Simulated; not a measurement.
**The substitutional impurity Ba_K in KF (Fm-3m) at charge 0**

Aim: the structure, spin and electronic states of Ba_K in KF (Fm-3m) with charge 0. The model is a cell of 54 host atoms with 1 K taken out and 1 Ba put in.

Program: an electronic-structure code. Level of theory: plane-wave PAW DFT, PBEsol and HSE06; relaxation and single points of a defect supercell. Results are calculated unless marked as measured.

### Step 1. Starting point

The cell holds 54 atoms: 26 K, 27 F and 1 Ba. Cell: a = 11.262 Å, b = 11.262 Å, c = 11.262 Å, α = 60.0°, β = 60.0°, γ = 60.0°. It derives from KF (space group Fm-3m). Nearest the centre at fractional (0.667, 0.667, 0.333): Ba51 at 0.00 Å, F28 at 2.65 Å, F34 at 2.65 Å, F32 at 2.65 Å, F44 at 2.65 Å, F46 at 2.65 Å, F50 at 2.65 Å, K13 at 3.75 Å.

As a file:

```xyz
54
Lattice="0.0000 7.9632 7.9632 7.9632 0.0000 7.9632 7.9632 7.9632 0.0000" Properties=species:S:1:pos:R:3 pbc="T T T"
K     0.0000    0.0000    0.0000
F     2.6544    2.6544    2.6544
K     2.6544    2.6544    0.0000
F     5.3088    5.3088    2.6544
K     5.3088    5.3088    0.0000
F     7.9632    7.9632    2.6544
K     2.6544    0.0000    2.6544
F     5.3088    2.6544    5.3088
K     5.3088    2.6544    2.6544
F     7.9632    5.3088    5.3088
K     7.9632    5.3088    2.6544
F    10.6177    7.9632    5.3088
K     5.3088    0.0000    5.3088
F     7.9632    2.6544    7.9632
K     7.9632    2.6544    5.3088
F    10.6177    5.3088    7.9632
K    10.6177    5.3088    5.3088
F    13.2721    7.9632    7.9632
K     0.0000    2.6544    2.6544
F     2.6544    5.3088    5.3088
K     2.6544    5.3088    2.6544
F     5.3088    7.9632    5.3088
K     5.3088    7.9632    2.6544
F     7.9632   10.6177    5.3088
K     2.6544    2.6544    5.3088
F     5.3088    5.3088    7.9632
K     5.3088    5.3088    5.3088
F     7.9632    7.9632    7.9632
K     7.9632    7.9632    5.3088
F    10.6177   10.6177    7.9632
K     5.3088    2.6544    7.9632
F     7.9632    5.3088   10.6177
K     7.9632    5.3088    7.9632
F    10.6177    7.9632   10.6177
K    10.6177    7.9632    7.9632
F    13.2721   10.6177   10.6177
K     0.0000    5.3088    5.3088
F     2.6544    7.9632    7.9632
K     2.6544    7.9632    5.3088
F     5.3088   10.6177    7.9632
K     5.3088   10.6177    5.3088
F     7.9632   13.2721    7.9632
K     2.6544    5.3088    7.9632
F     5.3088    7.9632   10.6177
K     5.3088    7.9632    7.9632
F     7.9632   10.6177   10.6177
K     7.9632   10.6177    7.9632
F    10.6177   13.2721   10.6177
K     5.3088    5.3088   10.6177
F     7.9632    7.9632   13.2721
Ba    7.9632    7.9632   10.6177
F    10.6177   10.6177   13.2721
K    10.6177   10.6177   10.6177
F    13.2721   13.2721   13.2721
```

Screening for the image-charge correction: ε∞ = 2.02, ε0 = 6.21, from a response run on this crystal (DFPT, PBEsol) at that run's own cell.

The cell's shortest repeat is 11.3 Å.

Spin is on, and the cell's moment is fixed at 1 μB.

### Step 2. Relaxation, PBEsol

Each atom starts 0.05 Å or so off its site in a random direction: a symmetric start keeps its symmetry, and would miss off-centre moves and Jahn–Teller distortions. Forces are taken at one point at (¼, ¼, ¼). The electron count is odd, so at least one spin is unpaired; this run locks the moment at 1 μB.

File q0_M1.relax/input.yaml:

```yaml
crystal:
  lattice:
    - [0.0, 2.6544134, 2.6544134]
    - [2.6544134, 0.0, 2.6544134]
    - [2.6544134, 2.6544134, 0.0]
  atoms:
    - { symbol: K, position: [0.0, 0.0, 0.0] }
    - { symbol: F, position: [0.5, 0.5, 0.5] }
  supercell: [3, 3, 3]
  defects: [{ substitution: { at: 50, symbol: Ba } }]
basis:
  ecutwfc: 420
  xc_grid: 2
hamiltonian:
  xc: pbesol
  pseudopotentials: { kind: paw, paw: { folder: soft_1 }, xc_functional: pbe }
kpoints:
  mp_grid: { grid: [1, 1, 1], shift: [0.25, 0.25, 0.25] }
magnetization:
  spin_polarized: true
  initial_magnetization: 1
  spin_locking: { lock_magnetization: hard }
scf:
  occupations: { method: fixed }
  max_iter: 80
output:
  forces: true
  charged_corrections:
    epsilon: 2.02
    static_epsilon: 6.21
    defect_position: [0.666667, 0.666667, 0.333333]
relax:
  f_tol: 0.02
  max_steps: 60
  random_displacement: { amplitude: 0.05, seed: 6284 }
checkpoint:
  write: "../q0_M1.relax.run"
  compress: false
  write_wavefunctions: true
  write_every: 100000
```

Launch:

```sh
$ dft run input.yaml --threads 4 --pin off --max-ram 14131MiB --backend cpu --events-out ev --progress --plain --runs-dir out
```

Numbers of over 12 decimals in the logs are rounded to 6 here.

The log of the run:

```text
[... repeated set-up lines and file paths are left out, and long positions are rounded to six places ...]
Engine: dft, aarch64-unknown-linux-gnu
Pseudopotentials: kind: paw
Pseudopotential: K, paw, valence charge 9, recommended cutoff 420 eV (normal), soft_1/K.paw
Pseudopotential: F, paw, valence charge 7, recommended cutoff 420 eV (normal), soft_1/F.paw
Pseudopotential: Ba, paw, valence charge 10, recommended cutoff 420 eV (normal), soft_1/Ba.paw
Functional definition: PBEsol
  exchange = pbesol_x
  correlation = pbesol_c
Crystal: 54 atoms, lattice volume = 1009.949 Å³
Basis set: ecut = 420 eV, 19795 PW (Γ), exchange–correlation on 160×160×160 points (8 copies of the dense FFT grid, shifted against one another)
Bands: 271, of which v1, the nominal top of the filled ones, is band 217 counted from 1 (216 counted from 0)
Symmetry: 1 space group operations
k-points: 1
Non-local potential: K, projectors of the file, l = 0: 3, l = 1: 2, l = 2: 2
Non-local potential: F, projectors of the file, l = 0: 2, l = 1: 2, l = 2: 1
Non-local potential: Ba, projectors of the file, l = 0: 3, l = 1: 2, l = 2: 2, l = 3: 2
PAW form: soft (Blöchl's): semilocal exchange-correlation on the pseudo side does not see the compensation charge
PAW frozen core: K, regenerated for the run's functional, and the local potential with it (the file was generated under x = pbe(κ = 0.804, μ = 0.219515), c = pbe(β = 0.066725))
PAW frozen core: F, regenerated for the run's functional, and the local potential with it (the file was generated under x = pbe(κ = 0.804, μ = 0.219515), c = pbe(β = 0.066725))
PAW frozen core: Ba, regenerated for the run's functional, and the local potential with it (the file was generated under x = pbe(κ = 0.804, μ = 0.219515), c = pbe(β = 0.066725))
PAW one-centre angular grid: K, 110 points (default); XC on 64 Gauss nodes
PAW one-centre angular grid: F, 110 points (default); XC on 64 Gauss nodes
PAW one-centre angular grid: Ba, 194 points (default); XC on 64 Gauss nodes
Initial density: superposition of atomic densities (chi_scale 0.1, normalization cell, long waves kept (reshape's long-wave potential 0.09 eV rms))
Starting moments: Σ|m| = 1 μB on 54 of 54 sites
Initial wavefunctions: pseudopotential atomic-orbital guess
Functional: x = pbesol(κ = 0.804, μ = 0.123457), c = pbesol(β = 0.046)
SCF iter   1: F=—  HF=-67054.960852 eV  |F-HF|=—  |Δ(HF+E_count)|=         —  Δρ=1.09e-1 (↑1.09e-1 ↓1.08e-1)  dr2=4.12e2  dr2_m=7.01e-3  M=1.000 μB ∫|m|=1.001 μB  β_m=0.30  ethr=3.10e-3  ⟨swp⟩=6.0  Hψ=1748  notcnv=0  defer=102
preconditioner: auto → Resta (q_TF=auto, 2.369 Å⁻¹)  ε∞=3.3  [insulator: Δε(μ)=0.184 eV  Ē_g=14.974 eV  n_scr=258 (ndim 8)  ℏωp=22.7 eV  f_vac=0.000  ε∞_Penn≈3.3]
spin=Collinear: Resta preconditioning applied to the charge; magnetization (m = ρ↑ − ρ↓) channel mixes plain (no charge-response kernel on spin).
SCF iter   2: F=—  HF=-66967.914388 eV  |F-HF|=—  |Δ(HF+E_count)|=    8.70e1  Δρ=1.95e-2 (↑1.91e-2 ↓1.95e-2)  dr2=2.18e1  dr2_m=6.23e-3  M=1.000 μB ∫|m|=1.003 μB  β_m=0.32  ethr=3.10e-3  ⟨swp⟩=5.0  Hψ=1467  notcnv=0  defer=102
SCF iter   3: F=—  HF=-66963.205126 eV  |F-HF|=—  |Δ(HF+E_count)|=    4.71e0  Δρ=1.25e-2 (↑1.19e-2 ↓1.25e-2)  dr2=7.90e0  dr2_m=3.43e-3  M=1.000 μB ∫|m|=1.007 μB  β_m=0.61  ethr=3.10e-3  ⟨swp⟩=3.0  Hψ=950  notcnv=0  defer=102
SCF iter   4: F=—  HF=-66961.382073 eV  |F-HF|=—  |Δ(HF+E_count)|=    1.82e0  Δρ=4.03e-3 (↑3.88e-3 ↓4.03e-3)  dr2=4.25e-1  dr2_m=2.26e-4  M=1.000 μB ∫|m|=1.029 μB  β_m=0.74  ethr=1.82e-3  ⟨swp⟩=3.0  Hψ=956  notcnv=0  defer=102
SCF iter   5: F=—  HF=-66961.520765 eV  |F-HF|=—  |Δ(HF+E_count)|=   1.39e-1  Δρ=2.39e-3 (↑2.39e-3 ↓2.39e-3)  dr2=1.50e-1  dr2_m=4.60e-5  M=1.000 μB ∫|m|=1.042 μB  β_m=0.64  ethr=9.81e-5  ⟨swp⟩=3.0  Hψ=901  notcnv=0  defer=104
SCF iter   6: F=—  HF=-66961.514485 eV  |F-HF|=—  |Δ(HF+E_count)|=   6.28e-3  Δρ=4.33e-4 (↑4.33e-4 ↓4.28e-4)  dr2=7.83e-3  dr2_m=1.59e-5  M=1.000 μB ∫|m|=1.045 μB  β_m=0.80  ethr=3.45e-5  ⟨swp⟩=2.5  Hψ=895  notcnv=0  defer=104
SCF iter   7: F=—  HF=-66961.530633 eV  |F-HF|=—  |Δ(HF+E_count)|=   1.61e-2  Δρ=1.18e-4 (↑1.18e-4 ↓1.11e-4)  dr2=7.80e-4  dr2_m=1.45e-6  M=1.000 μB ∫|m|=1.047 μB  β_m=0.90  ethr=1.81e-6  ⟨swp⟩=3.0  Hψ=868  notcnv=0  defer=105
SCF iter   8: F=—  HF=-66961.531687 eV  |F-HF|=—  |Δ(HF+E_count)|=   1.05e-3  Δρ=5.77e-5 (↑5.77e-5 ↓5.51e-5)  dr2=1.04e-4  dr2_m=3.11e-7  M=1.000 μB ∫|m|=1.047 μB  β_m=0.90  ethr=1.80e-7  ⟨swp⟩=2.5  Hψ=811  notcnv=0  defer=105
SCF iter   9: F=—  HF=-66961.531724 eV  |F-HF|=—  |Δ(HF+E_count)|=   3.73e-5  Δρ=4.65e-5 (↑4.65e-5 ↓4.47e-5)  dr2=5.40e-5  dr2_m=9.18e-8  M=1.000 μB ∫|m|=1.047 μB  β_m=0.76  ethr=2.41e-8  ⟨swp⟩=2.0  Hψ=816  notcnv=0  defer=105
SCF iter  10: F=-66961.531719 eV  HF=-66961.531719 eV  |F-HF|=6.50e-7  |Δ(HF+E_count)|=   5.37e-6  Δρ=6.09e-6 (↑6.09e-6 ↓3.98e-6)  dr2=2.01e-6  dr2_m=2.40e-8  M=1.000 μB ∫|m|=1.047 μB  ethr=2.31e-9  ⟨swp⟩=2.0  Hψ=1691  notcnv=0
SCF 1 converged in 10 iterations: F = -66961.531719 eV  dr2 = 2.01e-6
  greatest PAW one-centre occupation: 0.987 electrons in one spin orbital (limit 2), on the K atom at site 34 (counted from 0), in its partial waves of l = 0
relax step   1: F+E_penalty+E_count = -66961.53171931 eV  Δ(F+E_penalty+E_count) = +0.000e0 eV  max|allowed force component| = 6.861e-1 eV/Å  Δτ_max = 0.0000 Å  (10 SCF iters, dr2 threshold 1.00e-5 eV, accepted)
[... the SCF cycles and remarks between the steps are left out from here to the last step ...]
relax step   2: F+E_penalty+E_count = -66961.87955200 eV  Δ(F+E_penalty+E_count) = -3.478e-1 eV  max|allowed force component| = 6.794e-1 eV/Å  Δτ_max = 0.1978 Å  (8 SCF iters, dr2 threshold 2.94e-5 eV, accepted)
relax step   3: F+E_penalty+E_count = -66962.17257656 eV  Δ(F+E_penalty+E_count) = -2.930e-1 eV  max|allowed force component| = 1.210e-2 eV/Å  Δτ_max = 0.0863 Å  (6 SCF iters, dr2 threshold 2.88e-5 eV, accepted)
iter 1 solved again at ethr=3.46e-9 eV; its pass at ethr=3.10e-3 eV (dr2=1.50e-5 eV) is discarded
SCF iter   1: F=—  HF=-66962.172566 eV  |F-HF|=—  |Δ(HF+E_count)|=         —  Δρ=2.46e-5 (↑2.41e-5 ↓2.46e-5)  dr2=1.50e-5  dr2_m=3.27e-8  M=1.000 μB ∫|m|=1.034 μB  β_m=0.30  ethr=3.46e-9  ⟨swp⟩=1.0  Hψ=1394  notcnv=0  defer=104
SCF iter   2: F=—  HF=-66962.172571 eV  |F-HF|=—  |Δ(HF+E_count)|=   4.59e-6  Δρ=1.76e-5 (↑1.74e-5 ↓1.76e-5)  dr2=8.58e-6  dr2_m=1.94e-8  M=1.000 μB ∫|m|=1.034 μB  β_m=0.65  ethr=3.46e-9  ⟨swp⟩=1.5  Hψ=443  notcnv=0  defer=104
SCF iter   3: F=—  HF=-66962.172580 eV  |F-HF|=—  |Δ(HF+E_count)|=   9.33e-6  Δρ=5.80e-6 (↑5.71e-6 ↓5.80e-6)  dr2=1.29e-6  dr2_m=1.09e-9  M=1.000 μB ∫|m|=1.034 μB  β_m=0.63  ethr=1.98e-9  ⟨swp⟩=2.5  Hψ=757  notcnv=0  defer=104
SCF iter   4: F=—  HF=-66962.172581 eV  |F-HF|=—  |Δ(HF+E_count)|=   7.86e-7  Δρ=1.86e-6 (↑1.86e-6 ↓1.79e-6)  dr2=1.58e-7  dr2_m=1.78e-10  M=1.000 μB ∫|m|=1.034 μB  β_m=0.81  ethr=2.97e-10  ⟨swp⟩=2.0  Hψ=821  notcnv=0  defer=104
SCF iter   5: F=-66962.172581 eV  HF=-66962.172581 eV  |F-HF|=2.36e-9  |Δ(HF+E_count)|=   1.03e-7  Δρ=5.78e-7 (↑5.78e-7 ↓5.09e-7)  dr2=1.12e-8  dr2_m=2.04e-11  M=1.000 μB ∫|m|=1.034 μB  ethr=2.31e-11  ⟨swp⟩=3.5  Hψ=1309  notcnv=0
SCF 4 converged in 5 iterations: F = -66962.172581 eV  dr2 = 1.12e-8
relax step   4: F+E_penalty+E_count = -66962.17258081 eV  Δ(F+E_penalty+E_count) = -4.256e-6 eV  max|allowed force component| = 1.203e-2 eV/Å  Δτ_max = 0.0000 Å  (5 SCF iters, accepted)
NSCF: frozen V_eff on 1 k-points
the band table was solved once a step of the walk had ended and its energy, with any forces and stress, was formed, with the checks that follow a solve (2330 applications of the Hamiltonian). They found nothing against the state; [...]
SCF converged after 5 iterations
Magnetization: 1.0000 μB (217.0000 up, 216.0000 down)
Absolute magnetization: 1.0392 μB (∫|ρ↑−ρ↓|, with the PAW one-centre terms)
Spin contamination: 0.0003 ħ² per cell (⟨S²⟩ above its minimum at these occupations)
Per-site moments (μB) at R_I (Å): [(0.00364256, 1.089773), (0.0019992, 1.074724), (0.00370943, 1.094727), [... 51 left out ...]
Free energy (F): -66962.172581 eV
Harris-Foulkes:  -66962.172581 eV  (|F-HF|=2.36e-9)
Internal energy: -66962.172581 eV  (E = F + TS)
E sigma→0 (E₀):  -66962.172581 eV
Fermi energy:    7.911883 (↑ 7.911883, ↓ 1.703109) eV
--- Per-component energies (eV) ---
  E_band       = -3225.197673
  E_kinetic    = 12142.794183
  E_local      = -29524.855677  (includes V_loc(G=0)·N_el)
  E_nonlocal   = 2806.860456
  E_hartree    = 10601.960668
  E_xc         = -5754.458096
  E_vxc        = -7082.604794  (∫ρ·V_xc dr)
  E_paw        = -30264.623453  (= ΣΔE_a)
  E_vpaw       = -2771.336026  (= ΣTr[D̂ρ^β])
  E_aug_tail   = 0.018694  (compensation charges beyond the density's cutoff)
  E_ewald      = -26973.971763
  E_core_change = 4.102407  (= ΣΔE_core)
  E_smearing   = -0.000000  (= −TS)
  E_closure    = -0.000000  (closes the sum)
  Σ components = -66962.172581   (vs F -66962.172581, Δ=0.00e0)
--- Forces (eV/Å), atoms counted from 1 ---
  atom   1  K      0.00163686    -0.00607724     0.00248283
  atom   2  F      0.00451683    -0.00864141    -0.00176620
  [... 25 atoms left out ...]
  atom  28  F     -0.00279891    -0.00639896     0.00398194
  [... 3 atoms left out ...]
  atom  32  F     -0.01021951     0.00256752    -0.00465934
  atom  33  K     -0.00198692    -0.00095465     0.00391370
  atom  34  F      0.00356907     0.00570507     0.00280139
  [... 9 atoms left out ...]
  atom  44  F     -0.00632499    -0.01143529    -0.00046315
  atom  45  K     -0.00283567     0.00830053    -0.00040807
  atom  46  F      0.00835866    -0.00706191     0.00213692
  atom  47  K      0.00215287     0.00297225     0.00094682
  [... 2 atoms left out ...]
  atom  50  F     -0.00102328     0.00352973    -0.00492721
  atom  51  Ba     0.00804512     0.00875722    -0.00612392
  [... 3 atoms left out ...]
  max |Σ_I F_I| component: 7.60e-6 eV/Å
--- Band table (eV) ---
  k-point 0 ↑: bands = ["-24.1732", "-24.1389", "-24.1293", "-24.1278", [... 263 left out ...] "12.0511", "12.1398", "12.1937", "12.3695"]
  k-point 0 ↓: bands = ["-24.1672", "-24.1330", "-24.1235", "-24.1220", [... 263 left out ...] "12.1309", "12.2197", "12.2541", "12.4169"]
--- Relaxed structure (4 steps of the walk, 4 accepted, 0 SCFs on fresh bases) ---
  F+E_penalty+E_count = -66962.17258081 eV   max|allowed force component| = 1.203e-2 eV/Å
  atoms:
    - { symbol: K, position: [0.001084, 0.000817, -0.000646] }
    - { symbol: F, position: [0.167117, 0.166360, 0.165889] }
    [... 25 atoms left out ...]
    - { symbol: F, position: [0.506110, 0.505943, 0.494081] }
    [... 3 atoms left out ...]
    - { symbol: F, position: [0.505811, 0.827769, 0.172850] }
    - { symbol: K, position: [0.326540, 0.666920, 0.333443] }
    - { symbol: F, position: [0.506114, 0.827199, 0.493890] }
    [... 9 atoms left out ...]
    - { symbol: F, position: [0.827359, 0.505708, 0.173333] }
    - { symbol: K, position: [0.666458, 0.326851, 0.333351] }
    - { symbol: F, position: [0.827577, 0.505947, 0.493784] }
    - { symbol: K, position: [0.666697, 0.326685, 0.673195] }
    [... 2 atoms left out ...]
    - { symbol: F, position: [0.827272, 0.827527, 0.172951] }
    - { symbol: Ba, position: [0.666646, 0.666787, 0.333150] }
    [... 3 atoms left out ...]
```

Elapsed: 1.7 min, on 4 threads of Arm Neoverse V1, shared host; peak memory 3.1 GiB.

Relaxation path:

| step | energy less that of the first step (eV) | largest force component (eV/Å) |
| --- | --- | --- |
| 1 | 0.0000 | 0.6861 |
| 2 | -0.3478 | 0.6794 |
| 3 | -0.6409 | 0.0121 |
| 4 | -0.6409 | 0.0120 |

The atoms that moved most (Å, from the sites as typed, ahead of the random displacement):

| atom | dx | dy | dz | length |
| --- | --- | --- | --- | --- |
| F34 | -0.099 | -0.001 | -0.001 | 0.099 |
| F44 | 0.097 | 0.004 | -0.003 | 0.098 |
| F46 | -0.003 | -0.097 | 0.001 | 0.097 |
| F28 | -0.001 | 0.000 | 0.095 | 0.095 |
| F50 | 0.003 | 0.000 | -0.095 | 0.095 |
| F32 | 0.004 | 0.094 | 0.001 | 0.094 |
| K21 | 0.054 | -0.054 | 0.002 | 0.076 |
| K33 | 0.002 | -0.055 | -0.053 | 0.076 |

The largest force component ends at 0.0120 eV/Å, within the tolerance of 0.02 eV/Å. The energy fell by 0.64 eV, counted from the randomly displaced start.

Neighbours of Ba51 at the end:

| atom | distance (Å) |
| --- | --- |
| F44 | 2.555 |
| F32 | 2.557 |
| F34 | 2.557 |
| F50 | 2.559 |
| F28 | 2.559 |
| F46 | 2.561 |
| K37 | 3.825 |
| K13 | 3.825 |
| K49 | 3.826 |
| K39 | 3.826 |
| K33 | 3.828 |
| K15 | 3.828 |
| K45 | 3.828 |
| K9 | 3.828 |
| K21 | 3.829 |
| K53 | 3.829 |

[end of part 1 of 3]

[Logs are printed without paths, hosts, clocks, repeated set-up lines and the standing remarks that a program may print on its own settings, such as how far it seeks lower states.]

[Hosts, paths, dates, database ids (printed as entryN), source tags and the programs' standing remarks are cut or masked in the printed files.]

[A defect's name tells the site on which it was built; relaxed atoms can leave that site.]

[For some hosts the program warned that the k-mesh of the response run may be too coarse for force constants and the static dielectric constant; such warnings are not shown here.]
